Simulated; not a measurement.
**LaCrAsO: parallel and opposed starts**

Does LaCrAsO prefer parallel or opposed moments?

Main program and level: unnamed code; PBE; plane-wave spin-polarised DFT, collinear, default PAW files, self-consistent single point.

Most raw output is cut from this account.

## Step 1: The starting structure

It takes space group P4/nmm (No. 129, tetragonal). The conventional cell has a = 4.041 Å, b = 4.041 Å, c = 8.986 Å, α = 90.00°, β = 90.00°, γ = 90.00°. Nearest to La lie 4 O at 2.36 Å. Cr has 4 As at 2.49 Å nearest. As has 4 Cr at 2.49 Å nearest. Nearest to O lie 4 La at 2.36 Å. Farther neighbours and most contacts between anions are not listed.

## Step 2: Start 1: ferro ++

The first start has every moment pointing the same way.

input.yaml

```yaml
crystal:
  lattice:
    - [4.0412, 0.0, 0.0]
    - [0.0, 4.0412, 0.0]
    - [0.0, 0.0, 8.9863]
  atoms:
    - { symbol: La, position: [0.5, 0.0, 0.1365] }
    - { symbol: La, position: [0.0, 0.5, 0.8635] }
    - { symbol: Cr, position: [0.0, 0.0, 0.5], spin: 2.5 }
    - { symbol: Cr, position: [0.5, 0.5, 0.5], spin: 2.5 }
    - { symbol: As, position: [0.5, 0.0, 0.6625] }
    - { symbol: As, position: [0.0, 0.5, 0.3375] }
    - { symbol: O, position: [0.0, 0.0, 0.0] }
    - { symbol: O, position: [0.5, 0.5, 0.0] }
magnetization:
  spin_polarized: true
kpoints:
  mp_grid: { grid: [8, 8, 4] }
hamiltonian:
  xc: pbe
scf:
  occupations: { method: fermi_dirac, width: 0.1 }
  lower_state_search: "off"
checkpoint:
  write: ground.run
  compress: false
  write_wavefunctions: false
  write_every: 100000
```

On the command line:

```sh
dft run input.yaml --threads 4 --pin off --max-ram 8192MiB --backend cpu --events-out ev --progress --plain --runs-dir out
```

Wall time 25 s (4 threads of Arm Neoverse V1, shared host); peak memory 0.91 GiB.

Site moment by atom:

| atom | site moment (μB) |
| --- | --- |
| La1 | 0.00 |
| La2 | 0.00 |
| Cr3 | 2.15 |
| Cr4 | 2.15 |
| As5 | -0.08 |
| As6 | -0.08 |
| O7 | 0.00 |
| O8 | 0.00 |

The run ends ferromagnetic, with moments up to 2.15 μB.

## Step 3: Start 2: antiferro q=(0,1/2,0) +−+−

Wavevectors q are in fractions of the reciprocal vectors of the first cell as typed.

Now an order with opposed moments, at the same cutoff and smearing.

The cell is doubled to 16 atoms to hold this order.

input.yaml

```yaml
crystal:
  lattice:
    - [4.0412, 0.0, 0.0]
    - [0.0, 8.0824, 0.0]
    - [0.0, 0.0, 8.9863]
  atoms:
    - { symbol: La, position: [0.5, 0.0, 0.1365] }
    - { symbol: La, position: [0.5, 0.5, 0.1365] }
    - { symbol: La, position: [0.0, 0.25, 0.8635] }
    - { symbol: La, position: [0.0, 0.75, 0.8635] }
    - { symbol: Cr, position: [0.0, 0.0, 0.5], spin: 2.5 }
    - { symbol: Cr, position: [0.0, 0.5, 0.5], spin: -2.5 }
    - { symbol: Cr, position: [0.5, 0.25, 0.5], spin: 2.5 }
    - { symbol: Cr, position: [0.5, 0.75, 0.5], spin: -2.5 }
    - { symbol: As, position: [0.5, 0.0, 0.6625] }
    - { symbol: As, position: [0.5, 0.5, 0.6625] }
    - { symbol: As, position: [0.0, 0.25, 0.3375] }
    - { symbol: As, position: [0.0, 0.75, 0.3375] }
    - { symbol: O, position: [0.0, 0.0, 0.0] }
    - { symbol: O, position: [0.0, 0.5, 0.0] }
    - { symbol: O, position: [0.5, 0.25, 0.0] }
    - { symbol: O, position: [0.5, 0.75, 0.0] }
magnetization:
  spin_polarized: true
kpoints:
  mp_grid: { grid: [8, 4, 4] }
hamiltonian:
  xc: pbe
scf:
  occupations: { method: fermi_dirac, width: 0.1 }
  lower_state_search: "off"
checkpoint:
  write: ground.run
  compress: false
  write_wavefunctions: false
  write_every: 100000
output:
  write_density: true
  write_potential: true
  elf: true
  volumetric_format: npy
```

Elapsed: 86 s, on 4 threads; peak memory 2.4 GiB; 5.6 min of CPU time.

Site moment by atom:

| atom | site moment (μB) |
| --- | --- |
| La1 | 0.00 |
| La2 | 0.00 |
| La3 | 0.00 |
| La4 | 0.00 |
| Cr5 | 2.33 |
| Cr6 | -2.33 |
| Cr7 | 2.33 |
| Cr8 | -2.33 |
| As9 | -0.05 |
| As10 | 0.05 |
| As11 | -0.05 |
| As12 | 0.05 |
| O13 | 0.00 |
| O14 | 0.00 |
| O15 | 0.00 |
| O16 | 0.00 |

The run ends antiferromagnetic, with moments up to 2.33 μB, 3.84 meV an atom above the first run in free energy.

## Step 4: Start 3: antiferro +−

A self-consistent run from these starting moments shows which magnetic state they lead to.

input.yaml, the sections that differ from step 3:

```yaml
crystal:
  lattice:
    - [4.0412, 0.0, 0.0]
    - [0.0, 4.0412, 0.0]
    - [0.0, 0.0, 8.9863]
  atoms:
    - { symbol: La, position: [0.5, 0.0, 0.1365] }
    - { symbol: La, position: [0.0, 0.5, 0.8635] }
    - { symbol: Cr, position: [0.0, 0.0, 0.5], spin: 2.5 }
    - { symbol: Cr, position: [0.5, 0.5, 0.5], spin: -2.5 }
    - { symbol: As, position: [0.5, 0.0, 0.6625] }
    - { symbol: As, position: [0.0, 0.5, 0.3375] }
    - { symbol: O, position: [0.0, 0.0, 0.0] }
    - { symbol: O, position: [0.5, 0.5, 0.0] }
kpoints:
  mp_grid: { grid: [8, 8, 4] }
# magnetization, hamiltonian, scf, checkpoint: as in step 3
# output: removed
```

Wall time 44 s (4 threads); peak memory 0.86 GiB; 2.9 min of CPU time.

Site moment by atom:

| atom | site moment (μB) |
| --- | --- |
| La1 | 0.00 |
| La2 | 0.00 |
| Cr3 | 2.42 |
| Cr4 | -2.42 |
| As5 | 0.00 |
| As6 | 0.00 |
| O7 | -0.01 |
| O8 | 0.01 |

The run ends antiferromagnetic, with moments up to 2.42 μB, 30.9 meV an atom below the first run in free energy.

## Step 5: Start 4: antiferro q=(1/2,1/2,0) +−+−

The cell is doubled to 16 atoms to hold this order.

input.yaml

```yaml
crystal:
  lattice:
    - [8.0824, 0.0, 0.0]
    - [4.0412, 4.0412, 0.0]
    - [0.0, 0.0, 8.9863]
  atoms:
    - { symbol: La, position: [0.25, 0.0, 0.1365] }
    - { symbol: La, position: [0.75, 0.0, 0.1365] }
    - { symbol: La, position: [0.75, 0.5, 0.8635] }
    - { symbol: La, position: [0.25, 0.5, 0.8635] }
    - { symbol: Cr, position: [0.0, 0.0, 0.5], spin: 2.5 }
    - { symbol: Cr, position: [0.5, 0.0, 0.5], spin: -2.5 }
    - { symbol: Cr, position: [0.0, 0.5, 0.5], spin: 2.5 }
    - { symbol: Cr, position: [0.5, 0.5, 0.5], spin: -2.5 }
    - { symbol: As, position: [0.25, 0.0, 0.6625] }
    - { symbol: As, position: [0.75, 0.0, 0.6625] }
    - { symbol: As, position: [0.75, 0.5, 0.3375] }
    - { symbol: As, position: [0.25, 0.5, 0.3375] }
    - { symbol: O, position: [0.0, 0.0, 0.0] }
    - { symbol: O, position: [0.5, 0.0, 0.0] }
    - { symbol: O, position: [0.0, 0.5, 0.0] }
    - { symbol: O, position: [0.5, 0.5, 0.0] }
magnetization:
  spin_polarized: true
kpoints:
  mp_grid: { grid: [4, 8, 4] }
hamiltonian:
  xc: pbe
scf:
  occupations: { method: fermi_dirac, width: 0.1 }
  lower_state_search: "off"
checkpoint:
  write: ground.run
  compress: false
  write_wavefunctions: false
  write_every: 100000
```

Elapsed: 48 s, on 4 threads; peak memory 2.1 GiB; 3.2 min of CPU time.

The run ends antiferromagnetic, with moments up to 2.34 μB, 15.1 meV an atom above the first run in free energy.

## Step 6: Energies of the orders

Lowest of the starts tried; no proof of the ground state. Ranking, by row:

| typed order | final state | order kept | energy over the lowest (meV an atom) | energy (meV a magnetic atom) | largest moment (μB) | net moment (μB a cell) | atoms |
| --- | --- | --- | --- | --- | --- | --- | --- |
| antiferro +- | antiferromagnetic | yes | 0 | 0 | 2.423 | 0 | 8 |
| ferro ++ | ferromagnetic | yes | 30.91 | 123.6 | 2.154 | 4.612 | 8 |
| antiferro q=(0,1/2,0) +-+- | antiferromagnetic | yes | 34.75 | 139 | 2.33 | 0 | 16 |
| antiferro q=(1/2,1/2,0) +-+- | antiferromagnetic | yes | 45.98 | 183.9 | 2.336 | 0 | 16 |

## Step 7: Against a Heisenberg model

Couplings from a run on the lowest state (constrained moments), the nearest shells, then any above a tenth of the largest J:

| pair | distance (Å) | mean J (meV) | range within the shell (meV) |
| --- | --- | --- | --- |
| Cr–Cr | 2.86 | -8.37 | 0 |
| Cr–Cr | 4.04 | 21.8 | 0 |
| Cr–Cr | 5.72 | -5.89 | 0 |
| Cr–Cr | 6.39 | 0.329 | 0 |
| Cr–Cr | 8.08 | -0.122 | 0 |
| Cr–Cr | 8.57 | -1.06 | 0 |
| Cr–Cr | 8.99 | 0.00463 | 0 |
| Cr–Cr | 9.04 | 0.751 | 0 |

With E = −Σ J e·e over ordered pairs, summed pair by pair out to 11.43 Å, the orders cost (meV a magnetic atom):

| typed order | self-consistent | from the couplings |
| --- | --- | --- |
| antiferro +- | 0.0 | 0.0 |
| ferro ++ | 123.6 | 79.7 |
| antiferro q=(0,1/2,0) +-+- | 139.0 | 85.8 |
| antiferro q=(1/2,1/2,0) +-+- | 183.9 | 226.1 |

## Step 8: What came out

```json
{"lowest state found": "antiferromagnetic (typed antiferro +−)", "largest site moment in that state": "2.42 μB", "net moment a cell in that state": "0 μB", "next state": "ferromagnetic, 124 meV a magnetic atom higher"}
```

In words: Of the runs that finished, the antiferromagnetic state from the start «antiferro +−» lies lowest, with moments up to 2.42 μB, 124 meV a magnetic atom below the next, a ferromagnetic state. A coupling run on the lowest state with moments reads a negative rotation (-0.32 meV a cell at q = (0.00, 0.00, -0.50) of its cell, a point of a coarse mesh), so another order, collinear or not, may lie lower; for orders in the ranking the self-consistent energies outweigh this reading. The couplings rank the orders as the self-consistent runs do; the largest miss is 53.2 meV, on an order at 139 meV.

Caveats: Only free energies at a smearing of 0.1 eV are compared; with states at the Fermi level the differences shift at zero width. Only 4 distinct end states were reached, which is no proof of the ground state: further patterns and wavevectors are not in the ranking. The cell is a database entry; whether it is the phase that this substance takes at low temperature was not checked, so the results belong to this structure alone. The program's own search for lower states was off in the run that this rests on. This state has no gap, for one spin at least. Whether the real crystal is a metal was not checked: correlation or a distortion that this level or cell lacks can open a gap in such compounds.

[Logs and program files are shortened in this print: banners, set-up blocks, solver, clock and traceback lines can be left out without a mark of their own.]

[Logs are printed without paths, hosts, clocks, repeated set-up lines and the standing remarks that a program may print on its own settings, such as how far it seeks lower states.]

[Hosts, paths, dates, database ids (printed as entryN), source tags and the programs' standing remarks are cut or masked in the printed files.]

[Where a cell is said to come from a database of computed structures, the database is the Materials Project.]
